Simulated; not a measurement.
# Cs_Al (+1) in a 54-atom cell of AlN (F-43m)

How does the lattice of AlN (F-43m) respond to Cs_Al at charge +1, and which states lie at the filling edge? The model is a cell of 54 host atoms with 1 Al taken out and 1 Cs put in.

Calculated with an electronic-structure code; plane-wave PAW DFT, r2SCAN; relaxation and single points of a defect supercell at fixed charge in a uniform background.

## Step 1: Starting point

The cell holds 54 atoms: 26 Al, 27 N and 1 Cs. Its edges and angles: a = 9.269 Å, b = 9.269 Å, c = 9.269 Å, α = 60.0°, β = 60.0°, γ = 60.0°. It derives from AlN (space group F-43m). Nearest the centre at fractional (0.333, 0.667, 0.667): Cs35 at 0.00 Å, N34 at 1.89 Å, N30 at 1.89 Å, N18 at 1.89 Å, N36 at 1.89 Å, Al23 at 3.09 Å, Al31 at 3.09 Å, Al5 at 3.09 Å. The cell carries charge +1.

Structure file:

```xyz
54
Lattice="0.0000 6.5542 6.5542 6.5542 0.0000 6.5542 6.5542 6.5542 0.0000" Properties=species:S:1:pos:R:3 pbc="T T T"
Al    0.0000    0.0000    0.0000
N     1.0924    1.0924    1.0924
Al    2.1847    2.1847    0.0000
N     3.2771    3.2771    1.0924
Al    4.3695    4.3695    0.0000
N     5.4618    5.4618    1.0924
Al    2.1847    0.0000    2.1847
N     3.2771    1.0924    3.2771
Al    4.3695    2.1847    2.1847
N     5.4618    3.2771    3.2771
Al    6.5542    4.3695    2.1847
N     7.6466    5.4618    3.2771
Al    4.3695    0.0000    4.3695
N     5.4618    1.0924    5.4618
Al    6.5542    2.1847    4.3695
N     7.6466    3.2771    5.4618
Al    8.7389    4.3695    4.3695
N     9.8313    5.4618    5.4618
Al    0.0000    2.1847    2.1847
N     1.0924    3.2771    3.2771
Al    2.1847    4.3695    2.1847
N     3.2771    5.4618    3.2771
Al    4.3695    6.5542    2.1847
N     5.4618    7.6466    3.2771
Al    2.1847    2.1847    4.3695
N     3.2771    3.2771    5.4618
Al    4.3695    4.3695    4.3695
N     5.4618    5.4618    5.4618
Al    6.5542    6.5542    4.3695
N     7.6466    7.6466    5.4618
Al    4.3695    2.1847    6.5542
N     5.4618    3.2771    7.6466
Al    6.5542    4.3695    6.5542
N     7.6466    5.4618    7.6466
Cs    8.7389    6.5542    6.5542
N     9.8313    7.6466    7.6466
Al    0.0000    4.3695    4.3695
N     1.0924    5.4618    5.4618
Al    2.1847    6.5542    4.3695
N     3.2771    7.6466    5.4618
Al    4.3695    8.7389    4.3695
N     5.4618    9.8313    5.4618
Al    2.1847    4.3695    6.5542
N     3.2771    5.4618    7.6466
Al    4.3695    6.5542    6.5542
N     5.4618    7.6466    7.6466
Al    6.5542    8.7389    6.5542
N     7.6466    9.8313    7.6466
Al    4.3695    4.3695    8.7389
N     5.4618    5.4618    9.8313
Al    6.5542    6.5542    8.7389
N     7.6466    7.6466    9.8313
Al    8.7389    8.7389    8.7389
N     9.8313    9.8313    9.8313
```

The host's dielectric constants go in as inputs: 4.64 for the electrons alone, 8.51 with the ions, computed on the host (DFPT, PBEsol, on the r2SCAN cell), and a cell off the functional's own equilibrium shifts the ionic part.

The cell's shortest repeat is 9.3 Å.

Spin is on, and the cell's moment is fixed at 1 μB.

## Step 2: Relaxation, r2SCAN

Random displacements of about 0.05 Å break the site symmetry at the start, so that the relaxation can reach a distorted minimum if there is one. Forces are taken at one point at (¼, ¼, ¼). The cell holds 1 electron fewer than the neutral one, with a uniform background that keeps it neutral on the whole. The electron count is odd, so at least one spin is unpaired; this run locks the moment at 1 μB.

The input, qp1_M1.relax/input.yaml:

```yaml
crystal:
  lattice:
    - [0.0, 6.55418986, 6.55418986]
    - [6.55418986, 0.0, 6.55418986]
    - [6.55418986, 6.55418986, 0.0]
  atoms:
    - { symbol: Al, position: [0.0, 0.0, 0.0] }
    - { symbol: "N", position: [0.08333333, 0.08333333, 0.08333333] }
    - { symbol: Al, position: [0.0, 0.0, 0.33333333] }
    - { symbol: "N", position: [0.08333333, 0.08333333, 0.41666667] }
    - { symbol: Al, position: [0.0, 0.0, 0.66666667] }
    - { symbol: "N", position: [0.08333333, 0.08333333, 0.75] }
    - { symbol: Al, position: [0.0, 0.33333333, 0.0] }
    - { symbol: "N", position: [0.08333333, 0.41666667, 0.08333333] }
    - { symbol: Al, position: [0.0, 0.33333333, 0.33333333] }
    - { symbol: "N", position: [0.08333333, 0.41666667, 0.41666667] }
    - { symbol: Al, position: [0.0, 0.33333333, 0.66666667] }
    - { symbol: "N", position: [0.08333333, 0.41666667, 0.75] }
    - { symbol: Al, position: [0.0, 0.66666667, 0.0] }
    - { symbol: "N", position: [0.08333333, 0.75, 0.08333333] }
    - { symbol: Al, position: [0.0, 0.66666667, 0.33333333] }
    - { symbol: "N", position: [0.08333333, 0.75, 0.41666667] }
    - { symbol: Al, position: [0.0, 0.66666667, 0.66666667] }
    - { symbol: "N", position: [0.08333333, 0.75, 0.75] }
    - { symbol: Al, position: [0.33333333, 0.0, 0.0] }
    - { symbol: "N", position: [0.41666667, 0.08333333, 0.08333333] }
    - { symbol: Al, position: [0.33333333, 0.0, 0.33333333] }
    - { symbol: "N", position: [0.41666667, 0.08333333, 0.41666667] }
    - { symbol: Al, position: [0.33333333, 0.0, 0.66666667] }
    - { symbol: "N", position: [0.41666667, 0.08333333, 0.75] }
    - { symbol: Al, position: [0.33333333, 0.33333333, 0.0] }
    - { symbol: "N", position: [0.41666667, 0.41666667, 0.08333333] }
    - { symbol: Al, position: [0.33333333, 0.33333333, 0.33333333] }
    - { symbol: "N", position: [0.41666667, 0.41666667, 0.41666667] }
    - { symbol: Al, position: [0.33333333, 0.33333333, 0.66666667] }
    - { symbol: "N", position: [0.41666667, 0.41666667, 0.75] }
    - { symbol: Al, position: [0.33333333, 0.66666667, 0.0] }
    - { symbol: "N", position: [0.41666667, 0.75, 0.08333333] }
    - { symbol: Al, position: [0.33333333, 0.66666667, 0.33333333] }
    - { symbol: "N", position: [0.41666667, 0.75, 0.41666667] }
    - { symbol: Cs, position: [0.33333333, 0.66666667, 0.66666667] }
    - { symbol: "N", position: [0.41666667, 0.75, 0.75] }
    - { symbol: Al, position: [0.66666667, 0.0, 0.0] }
    - { symbol: "N", position: [0.75, 0.08333333, 0.08333333] }
    - { symbol: Al, position: [0.66666667, 0.0, 0.33333333] }
    - { symbol: "N", position: [0.75, 0.08333333, 0.41666667] }
    - { symbol: Al, position: [0.66666667, 0.0, 0.66666667] }
    - { symbol: "N", position: [0.75, 0.08333333, 0.75] }
    - { symbol: Al, position: [0.66666667, 0.33333333, 0.0] }
    - { symbol: "N", position: [0.75, 0.41666667, 0.08333333] }
    - { symbol: Al, position: [0.66666667, 0.33333333, 0.33333333] }
    - { symbol: "N", position: [0.75, 0.41666667, 0.41666667] }
    - { symbol: Al, position: [0.66666667, 0.33333333, 0.66666667] }
    - { symbol: "N", position: [0.75, 0.41666667, 0.75] }
    - { symbol: Al, position: [0.66666667, 0.66666667, 0.0] }
    - { symbol: "N", position: [0.75, 0.75, 0.08333333] }
    - { symbol: Al, position: [0.66666667, 0.66666667, 0.33333333] }
    - { symbol: "N", position: [0.75, 0.75, 0.41666667] }
    - { symbol: Al, position: [0.66666667, 0.66666667, 0.66666667] }
    - { symbol: "N", position: [0.75, 0.75, 0.75] }
  host:
    repeats: [3, 3, 3]
    atoms:
      - { symbol: Al, position: [0.0, 0.0, 0.0] }
      - { symbol: "N", position: [0.25, 0.25, 0.25] }
total_charge: 1
basis:
  ecutwfc: 500
  xc_grid: 2
hamiltonian:
  xc: r2scan
  pseudopotentials: { kind: paw, paw: { folder: soft_1 } }
kpoints:
  mp_grid: { grid: [1, 1, 1], shift: [0.25, 0.25, 0.25] }
magnetization:
  spin_polarized: true
  initial_magnetization: 1
  spin_locking: { lock_magnetization: hard }
scf:
  occupations: { method: fixed }
  max_iter: 60
output:
  forces: true
  charged_corrections:
    epsilon: 4.64
    static_epsilon: 8.51
    defect_position: [0.333333, 0.666667, 0.666667]
relax:
  f_tol: 0.02
  max_steps: 80
  random_displacement: { amplitude: 0.05, seed: 3271 }
checkpoint:
  write: "../qp1_M1.relax.run"
  compress: false
  write_wavefunctions: true
  write_every: 100000
```

Launch:

```sh
$ dft run input.yaml --threads 4 --pin off --max-ram 7536MiB --backend cpu --events-out ev --progress --plain --runs-dir out
```

Numbers of over 12 decimals in the logs are rounded to 6 here.

Output:

```text
[... repeated set-up lines and file paths are left out, and long positions are rounded to six places ...]
Warning: This run holds its total moment fixed (magnetization.spin_locking.lock_magnetization: hard) and mixes its density by anderson or broyden (scf.mixing.algorithm, typed or taken by auto). [...]
Engine: dft, aarch64-unknown-linux-gnu
Pseudopotentials: kind: paw
Pseudopotential: Al, paw, valence charge 3, recommended cutoff 500 eV (meta_gga), soft_1/Al.paw
Pseudopotential: N, paw, valence charge 5, recommended cutoff 500 eV (meta_gga), soft_1/N.paw
Pseudopotential: Cs, paw, valence charge 9, recommended cutoff 500 eV (meta_gga), soft_1/Cs.paw
Functional definition: r2SCAN
  parameter k0 = 0.174
  parameter k1 = 0.065
  parameter a1 = 4.9479
  exchange = r2scan_x(k0 = k0, k1 = k1, a1 = a1)
  correlation = r2scan_c
Crystal: 54 atoms, lattice volume = 563.102 Å³
Basis set: ecut = 500 eV, 14331 PW (Γ), exchange–correlation on 144×144×144 points (8 copies of the dense FFT grid, shifted against one another)
Bands: 165, of which v1, the nominal top of the filled ones, is band 111 counted from 1 (110 counted from 0)
Symmetry: 1 space group operations
k-points: 1
Non-local potential: Al, projectors of the file, l = 0: 2, l = 1: 2, l = 2: 1
Non-local potential: N, projectors of the file, l = 0: 2, l = 1: 2, l = 2: 1
Non-local potential: Cs, projectors of the file, l = 0: 3, l = 1: 2, l = 2: 2, l = 3: 2
PAW form: soft (Blöchl's): semilocal exchange-correlation on the pseudo side does not see the compensation charge
PAW frozen core: Al, regenerated for the run's functional (the file was generated under x = pbe(κ = 0.804, μ = 0.219515), c = pbe(β = 0.066725))
PAW frozen core: N, regenerated for the run's functional (the file was generated under x = pbe(κ = 0.804, μ = 0.219515), c = pbe(β = 0.066725))
PAW frozen core: Cs, regenerated for the run's functional (the file was generated under x = pbe(κ = 0.804, μ = 0.219515), c = pbe(β = 0.066725))
PAW one-centre angular grid: Al, 302 points (default); XC on 160 Gauss nodes
PAW one-centre angular grid: N, 302 points (default); XC on 160 Gauss nodes
PAW one-centre angular grid: Cs, 302 points (default); XC on 160 Gauss nodes
Initial density: superposition of atomic densities (chi_scale 0.1, normalization cell, long waves kept (reshape's long-wave potential 0.08 eV rms))
Starting moments: Σ|m| = 1 μB on 54 of 54 sites
Initial wavefunctions: pseudopotential atomic-orbital guess
Functional: x = r2scan, c = r2scan; τ floored in thin density (d = 2e-4 eV/Å³)
SCF iter   1: F=—  HF=-30228.965316 eV  |F-HF|=—  |Δ(HF+E_count)|=         —  Δρ=7.06e-2 (↑7.06e-2 ↓6.99e-2)  dr2=1.36e2  dr2_τ=3.88e0  dr2_m=1.36e-1  M=1.000 μB ∫|m|=1.019 μB  β_m=1.20  ethr=3.10e-3  ⟨swp⟩=4.0  Hψ=1138  notcnv=0  defer=104
preconditioner: auto → Resta (q_TF=auto, 2.334 Å⁻¹)  ε∞=3.3  [insulator: Δε(μ)=0.120 eV  Ē_g=15.192 eV  n_scr=112 (ndim 8)  ℏωp=23.2 eV  f_vac=0.000  ε∞_Penn≈3.3]
spin=Collinear: Resta preconditioning applied to the charge; magnetization (m = ρ↑ − ρ↓) channel mixes plain (no charge-response kernel on spin).
SCF iter   2: F=—  HF=-30201.870405 eV  |F-HF|=—  |Δ(HF+E_count)|=    2.71e1  Δρ=3.63e-2 (↑3.63e-2 ↓3.62e-2)  dr2=3.74e1  dr2_τ=3.00e-1  dr2_m=4.32e-3  M=1.000 μB ∫|m|=1.142 μB  β_m=1.20  ethr=3.10e-3  ⟨swp⟩=3.0  Hψ=577  notcnv=0  defer=105  κ⁻¹=1.0e0(r=1)
SCF iter   3: F=—  HF=-30197.113911 eV  |F-HF|=—  |Δ(HF+E_count)|=    4.76e0  Δρ=1.81e-2 (↑1.81e-2 ↓1.77e-2)  dr2=4.53e0  dr2_τ=4.74e-2  dr2_m=3.14e-2  M=1.000 μB ∫|m|=1.458 μB  β_m=1.20  ethr=3.10e-3  ⟨swp⟩=3.0  Hψ=462  notcnv=0  defer=105  κ⁻¹=6.3e-2(r=2)
SCF iter   4: F=—  HF=-30197.740275 eV  |F-HF|=—  |Δ(HF+E_count)|=   6.26e-1  Δρ=1.31e-2 (↑1.31e-2 ↓1.21e-2)  dr2=1.84e0  dr2_τ=2.58e-2  dr2_m=2.92e-2  M=1.000 μB ∫|m|=2.075 μB  β_m=1.20  ethr=2.05e-3  ⟨swp⟩=2.0  Hψ=353  notcnv=0  defer=105  κ⁻¹=8.7e-3(r=3)
SCF iter   5: F=—  HF=-30197.826103 eV  |F-HF|=—  |Δ(HF+E_count)|=   8.58e-2  Δρ=5.66e-3 (↑5.36e-3 ↓5.66e-3)  dr2=3.41e-1  dr2_τ=7.86e-3  dr2_m=2.30e-2  M=1.000 μB ∫|m|=2.379 μB  β_m=1.20  ethr=8.31e-4  ⟨swp⟩=3.0  Hψ=460  notcnv=0  defer=105  κ⁻¹=5.0e-3(r=4)
SCF iter   6: F=—  HF=-30197.931538 eV  |F-HF|=—  |Δ(HF+E_count)|=   1.05e-1  Δρ=2.05e-3 (↑1.95e-3 ↓2.05e-3)  dr2=5.41e-2  dr2_τ=9.04e-4  dr2_m=3.28e-3  M=1.000 μB ∫|m|=2.303 μB  β_m=1.20  ethr=1.54e-4  ⟨swp⟩=3.0  Hψ=517  notcnv=0  defer=105  κ⁻¹=1.4e-3(r=5)
SCF iter   7: F=—  HF=-30197.958019 eV  |F-HF|=—  |Δ(HF+E_count)|=   2.65e-2  Δρ=9.77e-4 (↑9.77e-4 ↓7.68e-4)  dr2=9.23e-3  dr2_τ=1.76e-4  dr2_m=5.79e-4  M=1.000 μB ∫|m|=2.264 μB  β_m=1.20  ethr=2.45e-5  ⟨swp⟩=3.0  Hψ=517  notcnv=0  defer=105  κ⁻¹=1.4e-4(r=6)
SCF iter   8: F=—  HF=-30197.961211 eV  |F-HF|=—  |Δ(HF+E_count)|=   3.19e-3  Δρ=8.07e-4 (↑8.07e-4 ↓5.05e-4)  dr2=5.55e-3  dr2_τ=7.37e-5  dr2_m=4.19e-4  M=1.000 μB ∫|m|=2.267 μB  β_m=1.20  ethr=4.18e-6  ⟨swp⟩=2.5  Hψ=507  notcnv=0  defer=105  κ⁻¹=1.4e-5(r=7)
SCF iter   9: F=—  HF=-30197.964091 eV  |F-HF|=—  |Δ(HF+E_count)|=   2.88e-3  Δρ=3.98e-4 (↑3.98e-4 ↓2.60e-4)  dr2=1.77e-3  dr2_τ=1.33e-5  dr2_m=6.51e-5  M=1.000 μB ∫|m|=2.289 μB  β_m=1.20  ethr=2.51e-6  ⟨swp⟩=3.0  Hψ=541  notcnv=0  defer=105  κ⁻¹=2.6e-6(r=8)
[...]
relax step  17: F+E_penalty+E_count = -30207.48885501 eV  Δ(F+E_penalty+E_count) = -3.187e-4 eV  max|allowed force component| = 1.551e-2 eV/Å  Δτ_max = 0.0058 Å  (8 SCF iters, accepted)
NSCF: frozen V_eff on 1 k-points
the band table was solved once a step of the walk had ended and its energy, with any forces and stress, was formed, with the checks that follow a solve (1926 applications of the Hamiltonian). They found nothing against the state; [...]
iter 1 solved again at ethr=8.77e-12 eV; its pass at ethr=3.10e-3 eV (dr2=1.94e-8 eV) is discarded
SCF iter   1: F=—  HF=-30207.488855 eV  |F-HF|=—  |Δ(HF+E_count)|=         —  Δρ=1.39e-6 (↑1.02e-6 ↓1.39e-6)  dr2=1.93e-8  dr2_τ=3.58e-10  dr2_m=1.25e-9  M=1.000 μB ∫|m|=1.141 μB  β_m=1.20  ethr=8.77e-12  ⟨swp⟩=1.0  Hψ=918  notcnv=0
SCF iter   2: F=-30207.488855 eV  HF=-30207.488855 eV  |F-HF|=2.52e-9  |Δ(HF+E_count)|=   4.71e-9  Δρ=8.39e-7 (↑7.36e-7 ↓8.39e-7)  dr2=9.06e-9  dr2_τ=1.00e-10  dr2_m=1.03e-10  M=1.000 μB ∫|m|=1.141 μB  ethr=8.71e-12  ⟨swp⟩=3.0  Hψ=644  notcnv=0
SCF 18 converged in 2 iterations: F = -30207.488855 eV  dr2 = 9.06e-9
NSCF: frozen V_eff on 1 k-points
the band table was solved once a step of the walk had ended and its energy, with any forces and stress, was formed, with the checks that follow a solve (1279 applications of the Hamiltonian). They found nothing against the state; [...]
SCF converged after 2 iterations
Stability not checked: this state was not tested for a lower state beside it, because the mixer in use, unlike msr1, does not test its closes by its own steps (another_mixer; see scf.mixing.algorithm and scf.lower_state_search)
Magnetization: 1.0000 μB (111.0000 up, 110.0000 down)
Absolute magnetization: 1.1424 μB (∫|ρ↑−ρ↓|, with the PAW one-centre terms)
Spin contamination: 0.0065 ħ² per cell (⟨S²⟩ above its minimum at these occupations)
Per-site moments (μB) at R_I (Å): [(2.2147016403274785e-5, 0.780331), (0.000148962, 0.778426), (-1.0791789697675503e-5, 0.779501), [... 51 left out ...]
Free energy (F): -30207.488855 eV
Harris-Foulkes:  -30207.488855 eV  (|F-HF|=2.52e-9)
Internal energy: -30207.488855 eV  (E = F + TS)
E sigma→0 (E₀):  -30207.488855 eV
Fermi energy:    8.249050 (↑ 8.171556, ↓ 8.249050) eV
--- Per-component energies (eV) ---
  E_band       = 368.980132
  E_kinetic    = 4395.523035
  E_local      = -5698.609438  (includes V_loc(G=0)·N_el)
  E_nonlocal   = 1195.019486
  E_hartree    = 2133.564844
  E_xc         = -2730.710966
  E_vxc        = -3297.431362  (∫ρ·V_xc dr)
  E_paw        = -20947.455172  (= ΣΔE_a)
  E_vpaw       = -667.148634  (= ΣTr[D̂ρ^β])
  E_aug_tail   = -0.000115  (compensation charges beyond the density's cutoff)
  E_vtau       = 174.497940  (kinetic-family band-sum trace: ∫τ·v_τ [+ j·A + Jᵃ·Aᵃ] dr)
  E_ewald      = -8552.509348
  E_core_change = -2.311180  (= ΣΔE_core)
  E_smearing   = -0.000000  (= −TS)
  E_closure    = 0.000000  (closes the sum)
  E_deformation_potential = 17.863069  (in the stress; not in F)
  Σ components = -30207.488855   (vs F -30207.488855, Δ=0.00e0)
--- Forces (eV/Å), atoms counted from 1 ---
  atom   1  Al    -0.00033650     0.00085708     0.00114240
  atom   2  N      0.00249669    -0.00139229    -0.00327168
  [... 2 atoms left out ...]
  atom   5  Al    -0.00241964     0.00705953    -0.00722289
  [... 7 atoms left out ...]
  atom  13  Al    -0.00846034    -0.00538889     0.01062030
  [... 4 atoms left out ...]
  atom  18  N     -0.01275935     0.01262028     0.00340930
  [... 4 atoms left out ...]
  atom  23  Al     0.00453925     0.00764552    -0.00035685
  [... 6 atoms left out ...]
  atom  30  N     -0.00019033    -0.01005983    -0.00618611
  atom  31  Al    -0.00142183    -0.00519850     0.00169845
  [... 2 atoms left out ...]
  atom  34  N     -0.00200711    -0.00838799     0.00284139
  atom  35  Cs     0.01028252    -0.00497723     0.00552833
  atom  36  N     -0.00234351    -0.00295283    -0.00130107
  [... 16 atoms left out ...]
  atom  53  Al     0.00333552    -0.00061507    -0.00266173
  [... 1 atom left out ...]
  max |Σ_I F_I| component: 1.26e-2 eV/Å
--- Charged-cell corrections in eV (Makov–Payne, q = +1.000 e, ε = 8.510) ---
  F (periodic)     = -30207.488855  (uncorrected; the corrections below are reported, never added to it)
  E_corr1          = +0.295917  (monopole, q²α_M/2εL)
  F Makov-Payne    = -30207.192938  (F + E_corr1; no measured alignment; for a localised charge, not one spread in a band: unchecked)
  no potential alignment in this run, which stands beside a crystal: run the host's input off dft write-host-input, and read the two finished runs by dft place-levels (neither reads a slab, a wire or a sheet, whose cell leaves a vacuum)
--- Band table (eV) ---
  k-point 0 ↑: bands = ["-14.2597", "-8.5044", "-8.3809", "-7.9841", [... 157 left out ...] "18.6672", "18.7322", "18.7600", "18.9440"]
  k-point 0 ↓: bands = ["-14.1756", "-8.4336", "-8.3646", "-7.8051", [... 157 left out ...] "18.6904", "18.7401", "18.7870", "18.9713"]
--- Relaxed structure (17 steps of the walk, 16 accepted, 0 SCFs on fresh bases) ---
  F+E_penalty+E_count = -30207.48885501 eV   max|allowed force component| = 1.551e-2 eV/Å
  atoms:
    - { symbol: Al, position: [-0.002085, 0.000817, 0.001573] }
    - { symbol: N, position: [0.082770, 0.083992, 0.084797] }
    [... 2 atoms left out ...]
    - { symbol: Al, position: [-0.001793, -0.002634, 0.670037] }
    [... 7 atoms left out ...]
    - { symbol: Al, position: [-0.001861, 0.669374, -0.001925] }
    [... 4 atoms left out ...]
    - { symbol: N, position: [0.054720, 0.759479, 0.760023] }
    [... 4 atoms left out ...]
    - { symbol: Al, position: [0.328016, 0.007839, 0.666531] }
    [... 6 atoms left out ...]
    - { symbol: N, position: [0.430203, 0.352689, 0.789351] }
    - { symbol: Al, position: [0.328055, 0.665734, 0.008761] }
    [... 2 atoms left out ...]
    - { symbol: N, position: [0.429650, 0.788141, 0.354647] }
    - { symbol: Cs, position: [0.380555, 0.627121, 0.629058] }
    - { symbol: N, position: [0.432169, 0.764713, 0.765560] }
    [... 16 atoms left out ...]
    - { symbol: Al, position: [0.677498, 0.664002, 0.664801] }
    [... 1 atom left out ...]
```

It took 5.8 min on 4 threads of Arm Neoverse V1, shared host; peak memory 1.9 GiB.

Step by step:

```csv
step,energy less that of the first step (eV),largest force component (eV/Å)
1,0.0000,5.8368
2,-6.1518,3.1908
3,-8.7316,1.3197
4,-9.2912,0.4207
5,-9.3215,0.2171
6,-9.3307,0.1105
7,-9.3233,0.6165
8,-9.3567,0.2058
9,-9.3798,0.3191
10,-9.3946,0.3913
11,-9.4228,0.2715
12,-9.4602,0.5934
13,-9.4907,0.5049
14,-9.5070,0.4101
15,-9.5213,0.1105
16,-9.5233,0.0432
17,-9.5236,0.0155
```

Relaxation step 7 was tried and not accepted.

The atoms that moved most (Å, from the sites as typed, ahead of the random displacement, the mean shift of all atoms taken out):

```csv
atom,dx,dy,dz,length
Cs35,-0.511,0.058,0.051,0.517
N30,-0.167,0.342,-0.330,0.503
N34,-0.162,-0.326,0.336,0.495
N36,0.193,0.198,0.199,0.341
N18,0.123,-0.127,-0.125,0.216
Al25,0.098,0.084,-0.103,0.166
Al21,0.099,-0.101,0.082,0.164
Al47,-0.076,0.116,-0.016,0.139
```

The largest force component ends at 0.0155 eV/Å, within the tolerance of 0.02 eV/Å. The energy fell by 9.52 eV, counted from the randomly displaced start.

Neighbours of Cs35 at the end:

```csv
atom,distance (Å)
N30,2.150
N34,2.152
N18,2.494
N36,2.507
Al47,2.845
Al51,2.848
Al29,2.914
Al33,2.917
```

(Part 1 of 2 ends here.)

[Logs are printed without paths, hosts, clocks, repeated set-up lines and the standing remarks that a program may print on its own settings, such as how far it seeks lower states.]

[Hosts, paths, dates, database ids (printed as entryN), source tags and the programs' standing remarks are cut or masked in the printed files.]

[A defect's name tells the site on which it was built; relaxed atoms can leave that site.]

[For some hosts the program warned that the k-mesh of the response run may be too coarse for force constants and the static dielectric constant; such warnings are not shown here.]
